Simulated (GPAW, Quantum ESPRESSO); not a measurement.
# TiS (P-6m2): the Ti L₃ absorption edge

Aim: the Ti L₃ edge of TiS (P-6m2) by two routes, a Lanczos recursion (XSpectra) and a sum over empty bands (GPAW), to see which features are robust.

Main program and level: Quantum ESPRESSO 7.5; core-hole supercells, plane-wave PAW LDA (first program; GPAW 26.7.0 follows as the second).

This is a report of a sequence of runs, with most program output left out.

### 1. Set-up

The structure is hexagonal, space group P-6m2 (No. 187). Conventional cell: a = 3.267 Å, b = 3.267 Å, c = 3.217 Å, α = 90.00°, β = 90.00°, γ = 120.00°. Nearest to Ti lie 6 S at 2.48 Å. S has 6 Ti at 2.48 Å nearest. Farther neighbours and most contacts between anions are not listed.

### 2. The field without a hole (Quantum ESPRESSO)

A plain self-consistent run shows whether there is a gap, which decides the set-up of the core-hole run.

The PAW data sets are made with ld1.x, with reconstruction data.

Contents of scf.in:

```
&control
   calculation='scf', prefix='x', pseudo_dir='../pp', outdir='tmp', tprnfor=.true.
/
&system
   ibrav=0, nat=2, ntyp=2, nbnd=9
   ecutwfc=40, ecutrho=330
   occupations='smearing', smearing='mv', degauss=0.015
/
&electrons
   conv_thr=2.0e-08, electron_maxstep=120
   mixing_beta=0.5
/
ATOMIC_SPECIES
Ti3 1.0 Ti.lda-nx-kjpaw.UPF
S 1.0 S.lda-nl-kjpaw.UPF
CELL_PARAMETERS angstrom
  3.26717078 0.00000000 0.00000000
  -1.63358539 2.82945290 0.00000000
  0.00000000 0.00000000 3.21706211
ATOMIC_POSITIONS crystal
Ti3  0.66666667 0.33333333 0.00000000
S    0.00000000 0.00000000 0.50000000
K_POINTS automatic
9 9 8 0 0 0
```

The run is started by

```bash
> OMP_NUM_THREADS=1 mpirun --oversubscribe --bind-to none -np 4 pw.x -nk 4 -in scf.in > scf.out
```

Wall time 2.3 s (4 MPI ranks of Arm Neoverse V2, shared host); peak memory 0.07 GiB; 8.9 s of CPU time.

Absorbing atoms carry a label of their own (element plus a letter or digit), as the spectrum program needs them as separate species.

The mesh shows no gap, so the system is treated as a metal and the core electron is put at the Fermi level (neutral cell).

### 3. Spectrum without a core hole, Ti atom 1 (Quantum ESPRESSO)

This cheap baseline ignores the attraction of the hole: it shows the absorber's empty states as they are in the ground state.

The absorber has 6 S at 2.48 Å (trigonal prismatic, site symmetry -6m2).

Contents of xspectra.in:

```
&input_xspectra
   calculation='xanes_dipole', edge='L3'
   prefix='x', outdir='tmp', xiabs=1, xe0=10.1633
   xonly_plot=.false., x_save_file='xanes.sav'
   xniter=3000, xcheck_conv=20, xerror=0.005
   xcoordcrys=.false., xepsilon(1)=1, xepsilon(2)=0, xepsilon(3)=0
/
&plot
   xnepoint=413, xemin=-10, xemax=45, terminator=.true., cut_occ_states=.true.
   xgamma=0.4
/
&pseudos
   filecore='../Ti.wfc'
/
&cut_occ
   cut_desmooth=0.1, cut_stepl=0.05, cut_stepu=0.05, cut_ierror=1e-5
/
10 10 9 0 0 0
```

The run is started by

```bash
> OMP_NUM_THREADS=1 mpirun --oversubscribe --bind-to none -np 4 xspectra.x -nk 4 -in xspectra.in > xspectra.out
```

Elapsed: 86 s, on 4 MPI ranks; peak memory 0.14 GiB; 5.7 min of CPU time.

The Ti L₃ spectrum, Ti atom 1, no core hole (energy from the energy zero of the input (xe0, at the border of filled and empty states); intensity scaled to a mean of 1 over the first 20 eV; the points at xe0, where the cut of filled states can leave a spike, are interpolated; polarised curves are means over the symmetry-equivalent atoms):

```
E (eV)  isotropic  ε ⊥ c  ε ∥ c
  -2.0       0.13   0.13   0.13
  -1.4       0.19   0.19   0.18
  -0.8       0.30   0.30   0.29
  -0.2       0.69   0.72   0.65
   0.4       1.50   1.54   1.42
   1.0       2.59   2.58   2.62
   1.6       3.89   3.82   4.03
   2.2       4.98   4.86   5.22
   2.8       3.58   3.52   3.70
   3.4       2.49   2.42   2.64
   4.0       1.54   1.44   1.75
   4.6       0.81   0.82   0.79
   5.2       0.64   0.70   0.52
   5.8       0.60   0.66   0.46
   6.4       0.66   0.71   0.54
   7.0       0.72   0.77   0.61
   7.6       0.83   0.87   0.73
   8.2       0.71   0.73   0.67
   8.8       0.55   0.54   0.56
   9.4       0.73   0.69   0.82
  10.0       0.62   0.58   0.70
  10.6       0.51   0.48   0.55
  11.2       0.43   0.42   0.44
  11.8       0.43   0.43   0.43
  12.4       0.37   0.38   0.35
  13.0       0.41   0.42   0.38
  13.6       0.44   0.45   0.42
  14.2       0.37   0.36   0.38
  14.8       0.30   0.29   0.33
  15.4       0.26   0.25   0.27
  16.0       0.26   0.26   0.26
  16.6       0.29   0.28   0.29
  17.2       0.30   0.30   0.29
  17.8       0.26   0.26   0.26
  18.4       0.30   0.33   0.25
  19.0       0.39   0.43   0.31
  19.6       0.41   0.43   0.35
  20.2       0.37   0.38   0.34
  20.8       0.34   0.34   0.34
  21.4       0.35   0.34   0.37
  22.0       0.29   0.29   0.29
  22.6       0.27   0.27   0.27
  23.2       0.28   0.28   0.29
  23.8       0.25   0.25   0.24
  24.4       0.25   0.24   0.26
  25.0       0.26   0.25   0.28
  25.6       0.25   0.24   0.29
  26.2       0.24   0.22   0.27
  26.8       0.25   0.25   0.25
  27.4       0.29   0.29   0.29
  28.0       0.32   0.32   0.32
  28.6       0.31   0.30   0.31
  29.2       0.29   0.29   0.29
  29.8       0.25   0.25   0.26
  30.4       0.23   0.22   0.23
  31.0       0.23   0.24   0.22
  31.6       0.21   0.22   0.19
```

Main maxima below 30 eV (height): 2.1 eV (4.99), 7.6 eV (0.83), 9.5 eV (0.74) and 19.6 eV (0.41). At an L edge the dipole rule selects empty d (and weakly s) states on the absorber, and the strong line at the onset measures the empty part of its d band. 2p–3d multiplets, which reshape such L edges, aren't in a one-electron spectrum.

### 4. Another broadening

The final state's lifetime shortens with energy, so measured features broaden above the edge; the saved Lanczos coefficients are redrawn with a width that grows.

Contents of xspectra_plot.in:

```
&input_xspectra
   calculation='xanes_dipole', edge='L3'
   prefix='x', outdir='tmp', xiabs=1, xe0=10.1633
   xonly_plot=.true., x_save_file='xanes.sav'
   xniter=3000, xcheck_conv=20, xerror=0.005
   xcoordcrys=.false., xepsilon(1)=1, xepsilon(2)=0, xepsilon(3)=0
/
&plot
   xnepoint=413, xemin=-10, xemax=45, terminator=.true., cut_occ_states=.true.
   gamma_mode='variable', gamma_energy(1)=4, gamma_energy(2)=25, gamma_value(1)=0.3, gamma_value(2)=2.5
/
&pseudos
   filecore='../Ti.wfc'
/
&cut_occ
   cut_desmooth=0.1, cut_stepl=0.05, cut_stepu=0.05, cut_ierror=1e-5
/
10 10 9 0 0 0
```

The run is started by

```bash
> OMP_NUM_THREADS=1 xspectra.x -in xspectra_plot.in > xspectra_plot.out
```

Wall time 45 s (1 MPI rank); peak memory 0.21 GiB.

With a Lorentzian half width 0.3 eV up to 4 eV, rising linearly to 2.5 eV at 25 eV, the maxima are 2.3 eV (5.36) and 7.5 eV (0.75).

### 5. Reference energy of the supercell (Quantum ESPRESSO)

The photon energy needs a difference of total energies, so the cell and mesh of the coming hole run are first run without a hole.

Contents of scf.in:

```
&control
   calculation='scf', prefix='x', pseudo_dir='../pp', outdir='tmp', tprnfor=.true.
/
&system
   ibrav=0, nat=12, ntyp=2, nbnd=37
   ecutwfc=40, ecutrho=330
   occupations='smearing', smearing='mv', degauss=0.015
/
&electrons
   conv_thr=1.2e-07, electron_maxstep=120
   mixing_beta=0.5
/
ATOMIC_SPECIES
Ti 1.0 Ti.lda-nx-kjpaw.UPF
S 1.0 S.lda-nl-kjpaw.UPF
CELL_PARAMETERS angstrom
  4.90075617 2.82945290 0.00000000
  0.00000000 -5.65890579 0.00000000
  0.00000000 0.00000000 -6.43412422
ATOMIC_POSITIONS crystal
Ti   0.33333333 0.00000000 0.00000000
Ti   0.66666667 0.66666667 0.00000000
Ti   0.33333333 0.00000000 0.50000000
Ti   0.00000000 0.33333333 0.00000000
Ti   0.66666667 0.66666667 0.50000000
Ti   0.00000000 0.33333333 0.50000000
S    0.00000000 0.00000000 0.75000000
S    0.33333333 0.66666667 0.75000000
S    0.00000000 0.00000000 0.25000000
S    0.66666667 0.33333333 0.75000000
S    0.33333333 0.66666667 0.25000000
S    0.66666667 0.33333333 0.25000000
K_POINTS automatic
5 5 4 0 0 0
```

The run is started by

```bash
> OMP_NUM_THREADS=1 mpirun --oversubscribe --bind-to none -np 4 pw.x -nk 4 -in scf.in > scf.out
```

Run time: 28 s. Hardware: 4 MPI ranks; peak memory 0.23 GiB.

Reference energy: -204105.366 eV with the cores included.

### 6. The atom with a core hole (Quantum ESPRESSO)

The final state has one core electron fewer, so a PAW data set is made for an atom with that hole.

Contents of Ti.lda-nx-kjpaw-2pch.ld1.in:

```
&input
   title='Ti', zed=22., rel=1, iswitch=3, dft='PZ',
   config='1s2 2s2 2p5 3s2 3p6 4s2 4p0 3d3'
/
&inputp
   file_pseudopw='Ti.lda-nx-kjpaw-2pch.UPF', author='',
   lpaw=.true.,
   pseudotype=3,
   lloc=-1,
   rcloc=2.55,
   which_augfun='PSQ',
   rmatch_augfun_nc=.true.,
   nlcc=.true.,
   new_core_ps=.true.,
   rcore=1.3,
   tm=.true.,
   zval=5,
   lgipaw_reconstruction=.true., use_paw_as_gipaw=.true.
/
6
4S  1  0  2.00  0.00  2.00  2.75  0.0
4S  1  0  0.00  3.00  2.00  2.75  0.0
4P  2  1  0.00  0.00  2.00  2.75  0.0
4P  2  1  0.00  3.00  2.00  2.75  0.0
3D  3  2  3.00  0.00  1.20  2.30  0.0
3D  3  2  0.00  0.30  1.20  2.30  0.0
```

The run is started by

```bash
> ld1.x < Ti.lda-nx-kjpaw-2pch.ld1.in > Ti.lda-nx-kjpaw-2pch.ld1.out
```

Run time: 0.69 s. Hardware: 1 MPI rank; peak memory 0.12 GiB.

### 7. Supercell with XCH, Ti atom 1 (Quantum ESPRESSO)

The holes are 5.7 Å apart. The excited electron is kept in the cell, where it fills the lowest empty states and screens the hole.

Changes to scf.in since step 5:

```diff
@@ -4,3 +4,3 @@
 &system
-   ibrav=0, nat=12, ntyp=2, nbnd=37
+   ibrav=0, nat=12, ntyp=3, nbnd=38
    ecutwfc=40, ecutrho=330
@@ -13,2 +13,3 @@
 ATOMIC_SPECIES
+Ti0 1.0 Ti.lda-nx-kjpaw-2pch.UPF
 Ti 1.0 Ti.lda-nx-kjpaw.UPF
@@ -20,3 +21,3 @@
 ATOMIC_POSITIONS crystal
-Ti   0.33333333 0.00000000 0.00000000
+Ti0  0.33333333 0.00000000 0.00000000
 Ti   0.66666667 0.66666667 0.00000000
```

The run is started by

```bash
> OMP_NUM_THREADS=1 mpirun --oversubscribe --bind-to none -np 4 pw.x -nk 4 -in scf.in > scf.out
```

It took 48 s on 4 MPI ranks; peak memory 0.24 GiB.

Energy with the hole: -203649.847 eV, cores included.

### 8. Spectrum with XCH, Ti atom 1 (Quantum ESPRESSO)

The Lanczos recursion gives the spectrum without computing empty bands; each polarisation needs a run of its own on the full k mesh. xe0 is set between filled and empty states, and states below it are cut, here at the Fermi level, which holds the excited electron. The file of filecore holds the core orbital, taken from the hole-free data set.

Changes to xspectra.in since step 3:

```diff
@@ -2,3 +2,3 @@
    calculation='xanes_dipole', edge='L3'
-   prefix='x', outdir='tmp', xiabs=1, xe0=10.1633
+   prefix='x', outdir='tmp', xiabs=1, xe0=10.355
    xonly_plot=.false., x_save_file='xanes.sav'
@@ -17,2 +17,2 @@
 /
-10 10 9 0 0 0
+6 6 5 0 0 0
```

xspectra_1.in, as its differences from xspectra.in of step 8:

```diff
@@ -5,3 +5,3 @@
    xniter=3000, xcheck_conv=20, xerror=0.005
-   xcoordcrys=.false., xepsilon(1)=1, xepsilon(2)=0, xepsilon(3)=0
+   xcoordcrys=.false., xepsilon(1)=0, xepsilon(2)=0, xepsilon(3)=1
 /
```

The run is started by

```bash
> OMP_NUM_THREADS=1 mpirun --oversubscribe --bind-to none -np 4 xspectra.x -nk 4 -in xspectra.in > xspectra.out
```

Wall time 7.6 min (4 MPI ranks); peak memory 0.18 GiB; 31 min of CPU time.

The Ti L₃ spectrum, Ti atom 1, excited-electron core hole (neutral cell) (energy from the energy zero of the input (xe0, at the border of filled and empty states); intensity scaled to a mean of 1 over the first 20 eV; the points at xe0, where the cut of filled states can leave a spike, are interpolated; polarised curves are means over the symmetry-equivalent atoms):

| E (eV) | isotropic | ε ⊥ c | ε ∥ c |
| --- | --- | --- | --- |
| -2.00 | 0.23 | 0.23 | 0.25 |
| -1.25 | 0.43 | 0.42 | 0.46 |
| -0.50 | 1.16 | 1.11 | 1.24 |
| 0.25 | 4.31 | 4.12 | 4.69 |
| 1.00 | 5.59 | 5.35 | 6.06 |
| 1.75 | 4.00 | 3.98 | 4.04 |
| 2.50 | 2.09 | 2.10 | 2.07 |
| 3.25 | 1.27 | 1.23 | 1.34 |
| 4.00 | 0.64 | 0.63 | 0.65 |
| 4.75 | 0.47 | 0.53 | 0.36 |
| 5.50 | 0.50 | 0.57 | 0.36 |
| 6.25 | 0.54 | 0.58 | 0.45 |
| 7.00 | 0.67 | 0.72 | 0.58 |
| 7.75 | 0.64 | 0.65 | 0.62 |
| 8.50 | 0.49 | 0.48 | 0.52 |
| 9.25 | 0.64 | 0.60 | 0.72 |
| 10.00 | 0.48 | 0.45 | 0.53 |
| 10.75 | 0.40 | 0.40 | 0.42 |
| 11.50 | 0.40 | 0.41 | 0.40 |
| 12.25 | 0.36 | 0.37 | 0.33 |
| 13.00 | 0.44 | 0.45 | 0.41 |
| 13.75 | 0.40 | 0.40 | 0.41 |
| 14.50 | 0.30 | 0.29 | 0.33 |
| 15.25 | 0.26 | 0.26 | 0.27 |
| 16.00 | 0.32 | 0.32 | 0.33 |
| 16.75 | 0.33 | 0.33 | 0.32 |
| 17.50 | 0.32 | 0.32 | 0.31 |
| 18.25 | 0.42 | 0.46 | 0.32 |
| 19.00 | 0.52 | 0.56 | 0.45 |
| 19.75 | 0.48 | 0.49 | 0.47 |
| 20.50 | 0.45 | 0.45 | 0.44 |
| 21.25 | 0.43 | 0.43 | 0.44 |
| 22.00 | 0.41 | 0.40 | 0.44 |
| 22.75 | 0.40 | 0.40 | 0.40 |
| 23.50 | 0.39 | 0.38 | 0.40 |
| 24.25 | 0.42 | 0.42 | 0.43 |
| 25.00 | 0.39 | 0.37 | 0.44 |
| 25.75 | 0.45 | 0.42 | 0.50 |
| 26.50 | 0.45 | 0.45 | 0.46 |
| 27.25 | 0.58 | 0.58 | 0.58 |
| 28.00 | 0.60 | 0.60 | 0.59 |
| 28.75 | 0.56 | 0.55 | 0.59 |
| 29.50 | 0.53 | 0.52 | 0.56 |
| 30.25 | 0.52 | 0.53 | 0.50 |
| 31.00 | 0.47 | 0.49 | 0.45 |
| 31.75 | 0.46 | 0.48 | 0.43 |

Main maxima below 30 eV (height): 0.9 eV (5.59), 7.5 eV (0.69), 9.2 eV (0.64), 19.1 eV (0.52) and 27.5 eV (0.61). 

The total-energy difference is 455.52 eV. Two terms are added: -1.48 eV, since the hole is spin-paired here and a spin-polarised one costs that much less in the free atom (computed apart); −2.13 eV, a third of the tabulated L₂–L₃ splitting, since the scalar-relativistic hole is their mean. The photon energy is then 451.91 eV. The tabulated edge of the element is 453.8 eV. The functional leaves an error of a few eV in such absolute values.

### 9. Another broadening

Changes to xspectra_plot.in since step 4:

```diff
@@ -2,3 +2,3 @@
    calculation='xanes_dipole', edge='L3'
-   prefix='x', outdir='tmp', xiabs=1, xe0=10.1633
+   prefix='x', outdir='tmp', xiabs=1, xe0=10.355
    xonly_plot=.true., x_save_file='xanes.sav'
@@ -17,2 +17,2 @@
 /
-10 10 9 0 0 0
+6 6 5 0 0 0
```

The run is started by

```bash
> OMP_NUM_THREADS=1 xspectra.x -in xspectra_plot.in > xspectra_plot.out
```

Elapsed: 13 s, on 1 MPI rank; peak memory 0.06 GiB.

With a Lorentzian half width 0.3 eV up to 4 eV, rising linearly to 2.5 eV at 25 eV, the maxima are 0.9 eV (5.85) and 7.2 eV (0.64).

### 10. Ground state of the crystal (GPAW)

The second program starts from its own ground state, on the same cell and functional.

Contents of scf.py:

```python
import numpy as np
from ase import Atoms
from ase.parallel import parprint, paropen
from gpaw import GPAW, PW, FermiDirac, Mixer, MixerDif, setup_paths
from gpaw.test import gen
setup_paths.insert(0, '.')
gen('Ti', name='nch2p', xcname='LDA', corehole=(2, 1, 0), write_xml=True)
from gpaw.mpi import world
world.barrier()

atoms = Atoms('TiS',
    cell=[[3.26717078, 0, 0],
     [-1.63358539, 2.8294529, 0],
     [0, 0, 3.21706211]],
    scaled_positions=[[0.66666667, 0.33333333, 0],
     [0, 0, 0.5]],
    pbc=True)
atoms.calc = calc = GPAW(legacy_gpaw=True, mode=PW(500, force_complex_dtype=True), xc='LDA', setups={0: 'nch2p'},
    kpts={'size': (9, 9, 8), 'gamma': True}, occupations=FermiDirac(0.05),
    charge=0, mixer=Mixer(0.1, 5, 50), maxiter=150,
    convergence={'density': 0.0001, 'eigenstates': 1e-6}, txt='scf.txt')
energy = atoms.get_potential_energy() + calc.get_reference_energy()
ef = calc.get_fermi_level()
out = dict(energy=energy, fermi=ef, forces=atoms.get_forces().tolist())
parprint(f'all-electron energy {energy:.4f} eV, Fermi level {ef:.4f} eV')
ev = np.array([[calc.get_eigenvalues(k, s) for k in range(len(calc.get_ibz_k_points()))] for s in range(calc.get_number_of_spins())])
out['homo'], out['lumo'], out['counts'] = ev[ev < ef].max(), ev[ev > ef].min(), sorted(set((ev < ef).sum((0, 2)).tolist()))
out['filled'] = (ev[:, 0] < ef).sum(1).tolist()
import json
with paropen('out.json', 'w') as f:
    json.dump(out, f)
```

The run is started by

```bash
> OMP_NUM_THREADS=1 mpirun -n 4 gpaw python scf.py
```

The mesh shows no gap, so the system is treated as a metal and the core electron is put at the Fermi level (neutral cell).

[end of part 1 of 2]

[Logs are printed without paths, hosts, clocks, repeated set-up lines and the standing remarks that a program may print on its own settings, such as how far it seeks lower states.]

[Hosts, paths, dates, database ids (printed as entryN), source tags and the programs' standing remarks are cut or masked in the printed files.]

[Lists of maxima count a maximum above −3 eV only where it reaches 4 % of the highest in the window and stands out from its surroundings by 2 % of it (1.5 % where it reaches 55 %); shoulders and weaker maxima are passed over, and of the rest the first, up to two pre-edge ones and the few strongest are named.]
